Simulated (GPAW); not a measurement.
Planning a run of GPAW 26.7.0 on SiC (Moissanite). The input:

```python
import json
import numpy as np
from gpaw.mpi import world
from gpaw.response.g0w0 import G0W0

gw = G0W0('full.gpw',
    filename='gw',
    kpts=[0, 4, 7],
    bands=(6, 10),
    ecut=100,
    nbands=93,
    integrate_gamma='WS',
    ppa=True)
gw.calculate()
res = {mode: {k: v for k, v in r.items() if k != 'sigma_eskwn'}
       for mode, r in gw.all_results.items()}

if world.rank == 0:
    with open('result.json', 'w') as f:
        json.dump(res, f, default=lambda x: x.tolist())
```

```sh
mpirun -n 4 gpaw python run.py
```

The stored states that it reads are on a 3×3×4 mesh. The structure is hexagonal, space group P6_3mc (No. 186). The conventional cell has a = 3.076 Å, b = 3.076 Å, c = 5.048 Å, α = 90.00°, β = 90.00°, γ = 120.00°. Si has 4 C at 1.87 to 1.94 Å nearest. Nearest to C lie 4 Si at 1.87 to 1.94 Å. Farther neighbours are not listed.

Question: Estimate wall time and host memory on 4 MPI ranks of Arm Neoverse V1, shared host.

It took 19 s; on shared hardware allow 9.3 s to 37 s. Peak host memory was 1.1 GiB.

The screening grows as filled bands × empty bands × pairs of k points, times the square of the screening basis for the matrix.

[Paths, hosts, dates, memory and timing lines, banners, echoed tables and standing remarks are left out of the program output.]

[Logs are printed without paths, hosts, clocks, repeated set-up lines and the standing remarks that a program may print on its own settings, such as how far it seeks lower states.]

[Runs of the session that timed out or met a known fault of the program may be left out.]

[Hosts, paths, dates, database ids (printed as entryN), source tags and the programs' standing remarks are cut or masked in the printed files.]
